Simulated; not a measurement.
# Polarisability and absorbance of two-dimensional TiS2

Aim: how much light one layer of TiS2 absorbs, and at which energies.

Program: an electronic-structure code. Level of theory: DFT, PBE, plane-wave PAW, default files, scalar-relativistic, independent-particle optical response without local fields. Results are calculated unless marked as measured.

Report form: the programs' logs are mostly left out.

### Step 1. Starting point

The cell holds 3 atoms: 1 Ti and 2 S. Cell: a = 3.412 Å, b = 3.412 Å, c = 29.495 Å, α = 90.0°, β = 90.0°, γ = 120.0°. It derives from TiS2. One layer cut from layered TiS2. Vacuum lies along c. The height across the vacuum is the one that the program set for its solve, not the one typed.

Structure file:

```cif
data_structure
_symmetry_space_group_name_H-M 'P 1'
_symmetry_Int_Tables_number 1
_cell_length_a 3.4120
_cell_length_b 3.4120
_cell_length_c 29.4950
_cell_angle_alpha 90.000
_cell_angle_beta 90.000
_cell_angle_gamma 120.000
_cell_volume 297.37
loop_
_atom_site_label
_atom_site_type_symbol
_atom_site_fract_x
_atom_site_fract_y
_atom_site_fract_z
_atom_site_occupancy
Ti1 Ti 0.00000 0.00000 0.31950 1
S2 S 0.33333 0.66667 0.27123 1
S3 S 0.66667 0.33333 0.36777 1
```

### Step 2. Relaxation

The structure was built or cut out here, so it is relaxed before any spectrum is computed.

This step: DFT, PBE, plane-wave PAW, default files, scalar-relativistic, relaxation.

input.yaml

```yaml
crystal:
  lattice:
    - [3.412, 0.0, 0.0]
    - [-1.706, 2.95487868, 0.0]
    - [0.0, 0.0, 18.8475]
  atoms:
    - { symbol: Ti, position: [0.0, 0.0, 0.5] }
    - { symbol: S, position: [0.33333333, 0.66666667, 0.42445948] }
    - { symbol: S, position: [0.66666667, 0.33333333, 0.57554052] }
  periodic: [true, true, false]
kpoints:
  mp_grid: { grid: [9, 9, 1] }
scf:
  occupations: { method: fermi_dirac, width: 0.05 }
hamiltonian:
  xc: pbe
  pseudopotentials: { kind: paw }
output:
  forces: true
  stress: true
relax:
  f_tol: 0.02
  max_steps: 50
  cell: {}
```

Launch:

```console
dft run input.yaml --threads 4 --pin off --max-ram 8192MiB --backend cpu --events-out ev --progress --plain --runs-dir out
```

Wall time 1.9 s (4 threads of AMD EPYC 9R45, shared host); peak memory 0.63 GiB; 4.8 s of CPU time.

With the open boundary the program solves in a cell lengthened to 29.5 Å along the normal; volumes below are of that cell.

Little changed from the start: no atom moved by 0.005 Å and no cell edge by 0.1 %.

### Step 3. Ground state and bands

The self-consistent density comes first; it also tells whether there is a gap, which decides the occupations and the need for a Drude term.

This step: DFT, PBE, plane-wave PAW, default files, scalar-relativistic, ground state.

The cell differs from the one that the last finished run ended in (c 29.495 → 17.840 Å).

input.yaml

```yaml
crystal:
  lattice:
    - [3.4126214881, 0.0, 0.0]
    - [-1.7063107441, 2.9554169022, 0.0]
    - [0.0, 0.0, 17.84]
  atoms:
    - { symbol: Ti, position: [0.0, 0.0, 0.5] }
    - { symbol: S, position: [0.3333333333, 0.6666666667, 0.4203677554] }
    - { symbol: S, position: [0.6666666667, 0.3333333333, 0.5796322446] }
kpoints:
  mp_grid: { grid: [9, 9, 1] }
  band_path:
    path:
      - [0.0, 0.0, 0.0]
      - [0.5, 0.0, 0.0]
      - [0.33333333, 0.33333333, 0.0]
      - [0.0, 0.0, 0.0]
    npoints: 20
scf:
  occupations: { method: fermi_dirac, width: 0.05 }
  n_extra_bands: 7
hamiltonian:
  xc: pbe
  pseudopotentials: { kind: paw }
output:
  forces: true
  stress: true
  populations: true
  write_bands: true
```

The job ended after 0.63 s (4 threads; peak memory 0.52 GiB).

Read-outs, printed or worked out from the files:

```
free energy                  : -4307.6915 eV
Fermi energy                 : -1.447 eV
electrons                    : 24
symmetry operations          : 12
gap on the path              : 0.05950 eV
least direct gap on the path : 0.4347 eV
```

The gap, 0.06 eV, is so small that the occupations stay smeared, and the carriers that the smearing makes get a Drude term. The cell is left with forces up to 0.01 eV/Å after its relaxation.

Electronic bands along the path, in eV, zero at the Fermi level; v1 is the highest filled band, c1 the lowest empty one:

| point | v4 | v3 | v2 | v1 | c1 | c2 | c3 | c4 |
| --- | --- | --- | --- | --- | --- | --- | --- | --- |
| Γ | -2.77 | -1.42 | 0.00 | 0.00 | 0.44 | 0.44 | 1.08 | 3.60 |
| halfway | -2.89 | -2.62 | -1.22 | -1.05 | 0.38 | 1.46 | 1.70 | 2.89 |
| M | -2.84 | -2.73 | -1.93 | -1.40 | 0.06 | 1.47 | 1.85 | 3.58 |
| halfway | -2.94 | -2.80 | -2.35 | -2.02 | 0.72 | 1.54 | 1.72 | 3.07 |
| K | -4.03 | -2.64 | -2.40 | -2.40 | 1.11 | 1.60 | 1.60 | 3.20 |
| halfway | -3.22 | -2.50 | -2.03 | -1.08 | 0.78 | 1.28 | 1.80 | 2.82 |
| Γ | -2.77 | -1.42 | 0.00 | 0.00 | 0.44 | 0.44 | 1.08 | 3.60 |

### Step 4. Spectrum

The spectrum is a sum over vertical transitions between filled and empty bands at the fixed density, so many empty bands are needed.

This step: DFT, PBE, plane-wave PAW, default files, scalar-relativistic, independent-particle optical response without local fields.

input.yaml, the sections that differ from step 3:

```yaml
kpoints:
  mp_grid: { grid: [12, 12, 1] }
scf:
  occupations: { method: fermi_dirac, width: 0.1 }
output:
  optics:
    e_range: [0, 10]
    de: 0.05
    sigma: 0.1
    drude_damping: 0.03
    nscf_kmesh: { grid: [21, 21, 1] }
    bands: { spectra_wanted_up_to: 10 }
# crystal, hamiltonian: as in step 3
```

Run time: 8.6 s. Hardware: 4 threads; peak memory 1.4 GiB.

Numbers from this step:

| Quantity | Value |
| --- | --- |
| strongest absorbance peak | 1.601 eV |
| peak absorbance | 18.32 % |
| bands summed | 39 |
| spectra valid up to | 15.58 eV |
| program's estimate of the k-sum error in Im epsilon | 0.06 % |
| electrons in the f-sum | 16.72 |

The absorbance of the free sheet, E ∥ x or y has structure finer than the step of the table below, so its rows give means over 0.25 eV, whole bins alone (the curve runs from 0.3 to 10 eV). Peaks (eV: height): 1.600: 18.3, 3.850: 16.7, 6.700: 6.04, 7.900: 7.91.

Absorbance of the free sheet, E ∥ x or y against photon energy; means over each step:

| photon energy (eV) | absorbance of the free sheet, E ∥ x or y (%) |
| --- | --- |
| 0.50 | 1.05 |
| 0.75 | 2.25 |
| 1.00 | 3.53 |
| 1.25 | 5.09 |
| 1.50 | 13.5 |
| 1.75 | 12.4 |
| 2.00 | 6.07 |
| 2.25 | 4.00 |
| 2.50 | 2.97 |
| 2.75 | 3.40 |
| 3.00 | 6.02 |
| 3.25 | 6.60 |
| 3.50 | 7.41 |
| 3.75 | 12.6 |
| 4.00 | 14.9 |
| 4.25 | 13.6 |
| 4.50 | 12.4 |
| 4.75 | 12.2 |
| 5.00 | 12.1 |
| 5.25 | 9.97 |
| 5.50 | 8.95 |
| 5.75 | 8.22 |
| 6.00 | 5.81 |
| 6.25 | 4.13 |
| 6.50 | 4.64 |
| 6.75 | 4.76 |
| 7.00 | 2.40 |
| 7.25 | 2.05 |
| 7.50 | 2.32 |
| 7.75 | 5.17 |
| 8.00 | 6.97 |
| 8.25 | 4.96 |
| 8.50 | 5.42 |
| 8.75 | 5.51 |
| 9.00 | 9.49 |
| 9.25 | 9.95 |
| 9.50 | 10.1 |
| 9.75 | 11.2 |

The Im polarisability per area, E ∥ x or y has structure finer than the step of the table below, so its rows give means over 0.5 eV, whole bins alone (the curve runs from 0.3 to 10 eV). Peaks (eV: height): 1.60: 22.3, 3.85: 8.25.

Table of Im polarisability per area, E ∥ x or y by photon energy; means over each step:

| photon energy (eV) | Im polarisability per area, E ∥ x or y (Å) |
| --- | --- |
| 1.0 | 5.71 |
| 1.5 | 14.3 |
| 2.0 | 5.69 |
| 2.5 | 2.01 |
| 3.0 | 3.08 |
| 3.5 | 3.87 |
| 4.0 | 6.90 |
| 4.5 | 5.08 |
| 5.0 | 4.19 |
| 5.5 | 2.82 |
| 6.0 | 1.67 |
| 6.5 | 1.22 |
| 7.0 | 0.624 |
| 7.5 | 0.564 |
| 8.0 | 1.34 |
| 8.5 | 1.02 |
| 9.0 | 1.67 |
| 9.5 | 1.88 |

The Re polarisability per area, E ∥ x or y by photon energy:

| photon energy (eV) | Re polarisability per area, E ∥ x or y (Å) |
| --- | --- |
| 0.5 | 6.66 |
| 1.0 | 8.78 |
| 1.5 | 12.8 |
| 2.0 | -3.26 |
| 2.5 | 0.419 |
| 3.0 | 2.29 |
| 3.5 | 2.64 |
| 4.0 | 0.178 |
| 4.5 | -1.09 |
| 5.0 | -1.41 |
| 5.5 | -2.04 |
| 6.0 | -2.03 |
| 6.5 | -0.964 |
| 7.0 | -0.754 |
| 7.5 | 0.223 |
| 8.0 | -0.0973 |
| 8.5 | 0.418 |
| 9.0 | 0.915 |
| 9.5 | 0.441 |
| 10.0 | 0.307 |

### Step 5. Results

| Property | Result |
| --- | --- |
| gap on the path | 0.0595 eV |
| least direct gap on the path | 0.435 eV |
| strongest absorbance peak | 1.60 eV |
| peak absorbance | 18.3 % |

At this level (PBE, independent particles) the TiS2 sheet is metallic or nearly so and absorbs 4.0 % of green light at normal incidence. In the base run the highest peak of the absorbance, the carriers’ rise at the lowest energies apart, is 18.3 % of normally incident light, at 1.60 eV (E ∥ x, up to 10 eV). The carriers' damping of 0.03 eV is typed, not computed; it shapes the response at the lowest energies. The run has no spin polarisation; magnetic order or correlation, untested here, could change the spectrum. In the base run the cell is 17.8 Å high, and the in-plane polarisability is (ε − 1) times that height over 4π; a run in another cell uses its own height. The gap is so small that the smearing puts carriers across it; at a true gap they would be absent, and excitons are missing too. The Fermi-Dirac width of 0.1 eV acts as an electron temperature of 1200 K in the carriers' term.

[Logs are printed without paths, hosts, clocks, repeated set-up lines and the standing remarks that a program may print on its own settings, such as how far it seeks lower states.]

[Hosts, paths, dates, database ids (printed as entryN), source tags and the programs' standing remarks are cut or masked in the printed files.]
